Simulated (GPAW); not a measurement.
# A GW chain in GPAW: CaS (Oldhamite), part 2 of 2

How does a plane-wave GW calculation on CaS (Oldhamite) run from the first input to the gap?

GPAW 26.7.0; LDA and many-body steps on it, plane waves. Known limits of the many-body steps: not at the basis limit; coarse k mesh.

So far. Step 3 (Bands along the symmetry lines): The gap is 2.164 eV, as in the run before at this level. Step 4 (Empty states on the mesh, 4×4×4 mesh, 155 bands): On this mesh the gap is 2.164 eV.

The database entry behind the starting cell differs from later determinations by our own check (0.1 to 0.3 % short, probably kX units), so it need not match the best structure at ambient conditions.

## (5) Screening and self-energy, 4×4×4 mesh, 145 bands, screening to 125 eV

Now the one-shot GW correction: screening in the RPA, then the self-energy of the levels asked for.

This step: G0W0 on LDA, plane waves, PAW.

Contents of run.py:

```python
import json
import numpy as np
from gpaw.mpi import world
from gpaw.response.g0w0 import G0W0

gw = G0W0('full.gpw',
    filename='gw',
    kpts=[0, 5],
    bands=(6, 10),
    ecut=125,
    nbands=145,
    integrate_gamma='WS',
    ppa=True)
gw.calculate()
res = {mode: {k: v for k, v in r.items() if k != 'sigma_eskwn'}
       for mode, r in gw.all_results.items()}

if world.rank == 0:
    with open('result.json', 'w') as f:
        json.dump(res, f, default=lambda x: x.tolist())
```

Run with:

```sh
$ mpirun -n 4 gpaw python run.py
```

Numbers of over 12 decimals in the logs are rounded to 6 here.

Output:

```text
Using integrator: PointIntegrator
FrequencyGridDescriptor(from 0.000+0.000j to 0.000+27.211j eV, 2 points)
Nonperiodic BCs:  [False False False]
Using integrator: PointIntegrator
FrequencyGridDescriptor(from 0.000+0.000j to 0.000+27.211j eV, 2 points)
Nonperiodic BCs:  [False False False]
  ___  _ _ _
 |   || | | |
 | | || | | |
 |__ ||_____|
 |___|

BZ k-points: Symmetries present (total): 48

  [... matrices ...]
64 k-points: 4 x 4 x 4 Monkhorst-Pack grid + [1/8,1/8,1/8]
8 k-points in the irreducible part of the Brillouin zone
       k-points in crystal coordinates                weights
   0:     0.00000000    0.00000000    0.00000000          1/64
   1:     0.25000000    0.25000000    0.00000000          6/64
   2:     0.25000000    0.25000000    0.25000000          8/64
   3:     0.50000000    0.25000000   -0.25000000          6/64
   4:     0.50000000    0.25000000    0.25000000         12/64
   5:     0.50000000    0.50000000    0.00000000          3/64
   6:     0.50000000    0.50000000    0.25000000         24/64
   7:     0.50000000    0.50000000    0.50000000          4/64

Distributing spins, k-points and bands (1 x 2 x 4) over 4 processes
Number of blocks: 1

Quasi particle states:
k-points (IBZ indices): [0, 5]
Band range: (6, 10)
  [... matrices ...]
Computational parameters:
Plane wave cut-off: 125 eV
Number of bands: 145
Coulomb cutoff: None
Broadening: 0.1 eV

fxc modes: GW
Kernel: RPA
Using Godby-Needs plasmon-pole approximation:
  Fitting energy: i*E0, E0 = 1.000 Hartree
Summing all q:

Calculating screened Coulomb potential
No Coulomb truncation
FrequencyGridDescriptor(from 0.000+0.000j to 0.000+27.211j eV, 2 points)
Removing empty qpoint cache files...

Calculating chi0 body with:
    Ground state adapter containing:
    Number of spins: 1
    Number of kpoints: 64
    Number of irreducible kpoints: 8
    Number of completely occupied states: 8
    Number of partially occupied states: 8
    Occupied states memory: 0.9765625 M / cpu

    Linear response parametrization:
    q_c: [0.0, 0.0, 0.0]
    Number of frequency points: 2
    Planewave cutoff: 125.0
    Number of bands: 145
    Number of planewaves: 137
    Broadening (eta): 1e-06
    comm.size: 4
    kncomm.size: 4
    blockcomm.size: 1

    Memory estimate of potentially large arrays:
        chi0_wGG: 0.572784 M / cpu
Integrating chi0 body.

Symmetries of q_c:
    Direct symmetries (Uq -> q): 48
    Indirect symmetries (TUq -> q): 0
In total 48 allowed symmetries.

  [... matrices ...]
8 groups of equivalent kpoints. 87.5% reduction.

Integral kind: response function
Integrating chi0 head and wings.

Symmetries of q_c:
    Direct symmetries (Uq -> q): 48
    Indirect symmetries (TUq -> q): 0
In total 48 allowed symmetries.

  [... matrices ...]
8 groups of equivalent kpoints. 87.5% reduction.

Integral kind: response function wings

Calculating chi0 body with:
    Ground state adapter containing:
    Number of spins: 1
    Number of kpoints: 64
    Number of irreducible kpoints: 8
    Number of completely occupied states: 8
    Number of partially occupied states: 8
    Occupied states memory: 0.9765625 M / cpu

    Linear response parametrization:
[... the further q-points ...]

Results:
f:      Occupation numbers
eps:     KS-eigenvalues [eV]
vxc:     KS vxc [eV]
exx:     Exact exchange [eV]
sigma:   Self-energies [eV]
dsigma:  Self-energy derivatives
Z:       Renormalization factors
qp:      QP-energies [eV]

k-point 0 (0): (0.000, 0.000, 0.000)                GW
band       f     eps     vxc     exx   sigma  dsigma       Z      qp
                                                                   GW
   6   1.000   4.006 -15.356 -18.073   1.715  -0.273   0.785   3.219
   7   1.000   4.006 -15.356 -18.073   1.715  -0.273   0.785   3.219
   8   0.000   7.909 -11.714  -6.876  -4.028  -0.221   0.819   8.572
   9   0.000   7.982 -13.344  -6.754  -4.467  -0.231   0.812   9.706

k-point 1 (5): (0.500, 0.500, 0.000)                GW
band       f     eps     vxc     exx   sigma  dsigma       Z      qp
                                                                   GW
   6   1.000   3.179 -14.695 -17.791   1.966  -0.277   0.783   2.296
   7   1.000   3.179 -14.695 -17.791   1.966  -0.277   0.783   2.295
   8   0.000   6.170 -11.115  -5.825  -3.858  -0.218   0.821   7.345
   9   0.000   9.458 -16.464  -8.969  -4.650  -0.238   0.808  11.756
```

Wall time 24 s (4 MPI ranks of Arm Neoverse V1, shared host); peak memory 1 GiB.

Numbers from this step:

```
G0W0 gap on the points computed              : 4.126 eV
least direct G0W0 gap on the computed points : 5.050 eV
Z at the valence top                         : 0.7854
Z at the conduction bottom                   : 0.8208
starting gap on the mesh                     : 2.164 eV
k of the valence top                         : 0, 0, 0
k of the conduction bottom                   : 0.5, 0.5, 0
```

The gap on the mesh goes from 2.16 eV to 4.13 eV, a correction of +1.96 eV.

Limits: finite bands, cutoff and mesh; coarse k mesh. v1 is the top filled band, c1 the lowest empty one. Levels before and after the correction, in eV, zero at the valence-band top of each column:

|  | conduction bottom | valence top |
| --- | --- | --- |
| Kohn-Sham | 2.16 | 0.00 |
| G0W0 | 4.13 | 0.00 |

|  | level | energy (eV) |
| --- | --- | --- |
| Kohn-Sham | Γ v2-v1 | 0.000 |
| Kohn-Sham | Γ c1 | 3.903 |
| Kohn-Sham | Γ c2 | 3.976 |
| Kohn-Sham | (0.5 0.5 0) v2-v1 | -0.827 |
| Kohn-Sham | (0.5 0.5 0) c1 | 2.164 |
| Kohn-Sham | (0.5 0.5 0) c2 | 5.452 |
| G0W0 | Γ v2-v1 | 0.000 |
| G0W0 | Γ c1 | 5.353 |
| G0W0 | Γ c2 | 6.487 |
| G0W0 | (0.5 0.5 0) v2-v1 | -0.923 |
| G0W0 | (0.5 0.5 0) c1 | 4.126 |
| G0W0 | (0.5 0.5 0) c2 | 8.537 |

## (6) Where the time went

Times are wall times on 4 MPI ranks of Arm Neoverse V1, shared host, good to a factor of about two.

| step | time | share | memory (GiB) |
| --- | --- | --- | --- |
| ground state | 4.7 s | 12 % | 0.58 |
| bands along the symmetry lines | 5.2 s | 13 % | 0.61 |
| empty states on the mesh | 5.8 s | 14 % | 0.83 |
| screening and self-energy | 24 s | 61 % | 1.0 |

## (7) Outcome

```yaml
lda_gap: 2.16 eV, indirect
g0w0_gap_on_the_mesh: 4.13 eV
gw_settings: 4×4×4 mesh, 145 bands, screening to 125 eV, Godby-Needs plasmon pole
known_limits: not at the basis limit; coarse k mesh
```

What this shows: G0W0 moves the gap on the mesh from 2.16 eV to 4.13 eV (+1.96 eV), with Z of 0.79 and 0.82 at the edges. Only 2 of the mesh's irreducible points were corrected, so a valley elsewhere could overtake. The dearest step here is «screening and self-energy». Bands and cutoff are finite, so the gap is not at the basis limit. The miss can reach some tenths of an eV and take either sign; the mesh is an error of its own. These stock PAW sets were not made for GW. In the G0W0 run levels were corrected at 2 k points alone, so a gap called «on the mesh» is the least over those, and an edge elsewhere would be missed. The 4×4×4 mesh is coarse for this cell, which bears on the long-range parts of exchange and screening.

[Paths, hosts, dates, memory and timing lines, banners, echoed tables and standing remarks are left out of the program output.]

[Logs are printed without paths, hosts, clocks, repeated set-up lines and the standing remarks that a program may print on its own settings, such as how far it seeks lower states.]

[Runs of the session that timed out or met a known fault of the program may be left out.]

[Hosts, paths, dates, database ids (printed as entryN), source tags and the programs' standing remarks are cut or masked in the printed files.]
